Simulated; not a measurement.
# MgTe: optical spectrum from first principles, part 2 of 2

What colour and refractive index does MgTe have at this level of theory?

DFT, PBE, plane-wave PAW, default files, scalar-relativistic, independent-particle optical response without local fields.

So far, electronic dielectric constant ε∞, mean over x, y and z (by symmetry where fewer were run): step 3 (spectrum) 6.08.

### Step 4. Static response with local fields

A static field by perturbation theory: the induced potential is included, and the Born charges come with it.

This step: DFT, PBE, plane-wave PAW, default files, scalar-relativistic, static field response by perturbation theory with local fields.

input.yaml

```yaml
crystal:
  lattice:
    - [4.52, 0.0, 0.0]
    - [-2.26, 3.9144348251, 0.0]
    - [0.0, 0.0, 7.33]
  atoms:
    - { symbol: Te, position: [0.6666666667, 0.3333333333, 0.885] }
    - { symbol: Te, position: [0.3333333333, 0.6666666667, 0.385] }
    - { symbol: Mg, position: [0.6666666667, 0.3333333333, 0.5] }
    - { symbol: Mg, position: [0.3333333333, 0.6666666667, 0.0] }
kpoints:
  mp_grid: { grid: [6, 6, 3] }
scf:
  occupations: { method: fixed }
hamiltonian:
  xc: pbe
  pseudopotentials: { kind: paw }
dielectric: {}
```

Command:

```bash
> dft run input.yaml --threads 4 --pin off --max-ram 8192MiB --backend cpu --events-out ev --progress --plain --runs-dir out
```

Numbers of over 12 decimals in the logs are rounded to 6 here.

The program printed:

```text
[...]
Crystal: 4 atoms, lattice volume = 129.691 Å³
Basis set: ecut = 420 eV, 2539 PW (Γ), exchange–correlation on 64×64×100 points (8 copies of the dense FFT grid, shifted against one another)
Bands: 32, of which v1, the nominal top of the filled ones, is band 26 counted from 1 (25 counted from 0)
Symmetry: 12 space group operations
k-points: 34 of 108 (irreducible under 2 space group operations, time reversal used)
[...]
SCF iter   1: F=—  HF=-17810.979525 eV  |F-HF|=—  |Δ(HF+E_count)|=         —  Δρ=7.67e-4  dr2=1.42e-3  ethr=1.77e-3  ⟨swp⟩=5.0  Hψ=4184  notcnv=0  defer=130
[...]
SCF iter   9: F=-17810.976780 eV  HF=-17810.976780 eV  |F-HF|=5.09e-11  |Δ(HF+E_count)|=  1.71e-10  Δρ=1.12e-7  dr2=2.31e-11  ethr=1.00e-12  ⟨swp⟩=10.5  Hψ=5149  notcnv=0
SCF 1 converged in 9 iterations: F = -17810.976780 eV  dr2 = 2.31e-11
[...]
DFPT response loops at Γ: preconditioner auto → Resta (q_TF=auto, 2.343 Å⁻¹)  ε∞=4.8 (no band partly filled); β = 1.00, the filter's whole step (`scf.mixing.beta` (0.50) is not read by the response loops at its default; to damp them type it under 1.00, their step now; it binds the ground state too); Broyden in place of MSR1
── the response to a field inside a basis, on 10×10×6 k-points: an SCF that follows is theirs, and a resumed run solves both again ──
Bands: 27, of which v1, the nominal top of the filled ones, is band 26 counted from 1 (25 counted from 0)
k-points: 90 of 600 (irreducible under 4 space group operations, time reversal used)
[...]
Eigensolver: Dense (90 Hₖ)
SCF iter   1: F=—  HF=-17810.966974 eV  |F-HF|=—  |Δ(HF+E_count)|=         —  Δρ=8.31e-5  dr2=8.23e-6  ethr=1.00e-1
[...]
SCF iter   4: F=-17810.966979 eV  HF=-17810.966979 eV  |F-HF|=3.64e-8  |Δ(HF+E_count)|=   2.86e-7  Δρ=3.01e-6  dr2=1.81e-8  ethr=4.96e-10
SCF 1 converged in 4 iterations: F = -17810.966979 eV  dr2 = 1.81e-8
[...]
SCF converged after 9 iterations
Free energy (F): -17810.976780 eV
[...]
Internal energy: -17810.976780 eV  (E = F + TS)
E sigma→0 (E₀):  -17810.976780 eV
Fermi energy:    4.819068 eV
[...]
--- Band table (eV; the first three rows and the last of 34) ---
  k-point 0: bands = [... 22 lower, 4.1667, 4.6677, 4.6677, 4.8191, 7.3804, 7.7336, 10.0365, 10.0365, ... 2 higher]
  k-point 1: bands = [... 22 lower, 4.2821, 4.2821, 4.5317, 4.5317, 8.0156, 8.2943, 10.1087, 10.1087, ... 2 higher]
  k-point 2: bands = [... 22 lower, 3.7198, 3.9259, 4.5608, 4.6790, 8.2885, 8.4615, 9.7913, 10.3419, ... 2 higher]
  k-point 33: bands = [... 22 lower, 2.9840, 3.4053, 3.6024, 4.1584, 8.3844, 9.0938, 9.3336, 9.9895, ... 2 higher]
--- Dielectric response (ions clamped): 3 representative field directions + reference, inside a basis on a mesh of 600 k-points (Σ response iterations 15) ---
  ε∞ (high-frequency dielectric tensor):
        5.467700     0.000000     0.000000
        0.000000     5.467700     0.000000
        0.000000     0.000000     5.640581
  Born effective charges Z* (e; rows j = field, columns β = displacement):
    site 0:
        -1.87225   -0.00000   -0.00000
        -0.00000   -1.87225   -0.00000
         0.00000   -0.00000   -1.95107
    site 1:
        -1.87225    0.00000    0.00000
         0.00000   -1.87225   -0.00000
         0.00000   -0.00000   -1.95107
    site 2:
         1.87225   -0.00000   -0.00000
        -0.00000    1.87225    0.00000
         0.00000    0.00000    1.95107
    site 3:
         1.87225   -0.00000   -0.00000
         0.00000    1.87225    0.00000
        -0.00000    0.00000    1.95107
  Z* charge neutrality: 2.103e-3 e pre-enforcement
  solved inside a basis spanned on kpoints, on 10×10×6 k-points, its susceptibility summed on 12×12×6: ε∞ is read to err by 2.3e-2, Z* by 1.8e-2 e (field_mesh: kpoints solves on kpoints); Z* is corrected for what the basis lacks
```

It took 49 s on 4 threads of AMD EPYC 7R43, shared host; peak memory 1.1 GiB.

Read-outs, printed or worked out from the files:

| Quantity | Value |
| --- | --- |
| electronic dielectric constant ε∞, mean over x, y and z (by symmetry where fewer were run) | 5.525 |

ε∞ with local fields:

```
5.47 0.00 0.00
0.00 5.47 0.00
0.00 0.00 5.64
```

Diagonal elements. Born, by row:

```csv
atom,Z*xx (e),Z*yy (e),Z*zz (e)
Te1,-1.872,-1.872,-1.951
Te2,-1.872,-1.872,-1.951
Mg3,1.872,1.872,1.951
Mg4,1.872,1.872,1.951
```

Mean Born charges are Te -1.90 and Mg +1.90, against formal valences of -2 and +2. They lie near the ionic values.

### Step 5. What came out

```json
{
  "gap on the path": "2.56 eV",
  "least direct gap on the path": "2.56 eV",
  "electronic dielectric constant ε∞, mean over x, y and z (by symmetry where fewer were run) (independent particles)": "6.08",
  "absorption onset, first axis (α over 10⁴ cm⁻¹, or the direct gap if that lies higher)": "2.74 eV",
  "main peak of Im epsilon, first axis": "4.57 eV",
  "centre of weight of the strongest loss peak in the window, first axis": "14.1 eV",
  "photocurrent from vertical transitions in a film 500 nm thick on a perfect mirror (two passes), AM1.5G, no front reflection, all carriers collected": "3.78 mA/cm²",
  "electronic dielectric constant ε∞, mean over x, y and z (by symmetry where fewer were run) (static response with local fields)": "5.53"
}
```

At this level (PBE, independent particles) MgTe has a mean ε∞ = 6.08 (5.53 with local fields) and n = 2.48 at 1550 nm (E ∥ x); absorption sets in near 2.7 eV, and Im ε peaks at 4.6 eV (E ∥ x). The gap on the path is direct, 2.56 eV. The absorption coefficient passes 10⁴ cm⁻¹ at 2.74 eV, inside the visible range. The strongest loss structure up to 22 eV has its centre of weight at 14.1 eV; a free-electron gas of the 31.5 electrons in the f-sum would put its plasmon at 18.3 eV. Distinct maxima of Im ε, read by a parabola through the highest points, lie at 4.57 eV (22) and 5.35 eV (11) for E ∥ x or y. The f-sum over the summed bands holds 31.5 of the cell's 52 electrons outside the frozen cores, 36 of which lie in bands more than 12 eV below the Fermi level, whose transitions come at higher energies. Up to 22 eV the strength has a mean oscillator energy of 6.0 eV, well above the main peak, so higher transitions carry much of it. A film 1 µm thick would pass 63 % of daylight and look yellow-green in transmission (x = 0.378, y = 0.445). A larger true gap would move the edge to shorter wavelengths and change the colour. At 1064 nm the birefringence n(z) − n(x) is +0.033: the crystal is uniaxial positive at this level. In the base spectrum excitons and phonon-assisted transitions are missing, and so are local fields; PBE gaps are as a rule too small, which pulls the onset down and ε∞ up. In the base run ε includes the program's bounded estimate of what the bands above those summed add. Spin-orbit coupling is left out although heavy atoms are present.

[Logs are printed without paths, hosts, clocks, repeated set-up lines and the standing remarks that a program may print on its own settings, such as how far it seeks lower states.]

[Hosts, paths, dates, database ids (printed as entryN), source tags and the programs' standing remarks are cut or masked in the printed files.]
